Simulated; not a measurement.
Records of electronic-structure calculations.

```xyz
3
Lattice="0.000 2.705 2.705 2.705 0.000 2.705 2.705 2.705 0.000" Properties=species:S:1:pos:R:3 pbc="T T T" subject="CeO2 (Fm-3m): from the cell to its phonons" method="DFT PBEsol+U, scalar-relativistic, plane waves, PAW" program="unnamed code" settings_of_one_run="cutoff 420 eV, 8×8×8 k-mesh, fixed occupations, U eff Ce: 5.0 eV, Hubbard terms Ce f U_eff 5 eV" cost="4 runs, 17 s in all on 4 threads of Arm Neoverse V2, shared host (the runs of this entry)" notes="Spin-orbit coupling is left out, which can matter for the heavy elements here. These are harmonic frequencies at zero temperature: anharmonic shifts, linewidths and thermal expansion are left out." space_group_after_relaxation_within_0p01_a="Fm-3m" volume_per_atom="13.2 Å³" gap_on_the_k_mesh="2.39 eV" highest_optical_mode_at_the_zone_centre_no_lo_to_term="448 cm⁻¹" lowest_optical_zone_centre_mode="280 cm⁻¹" imaginary_modes_at_gamma_the_only_wavevector_solved="none"
Ce    0.000    0.000    0.000
O     1.352    1.352    1.352
O     4.057    4.057    4.057
```

[Logs are printed without paths, hosts, clocks, repeated set-up lines and the standing remarks that a program may print on its own settings, such as how far it seeks lower states.]

[Hosts, paths, dates, database ids (printed as entryN), source tags and the programs' standing remarks are cut or masked in the printed files.]
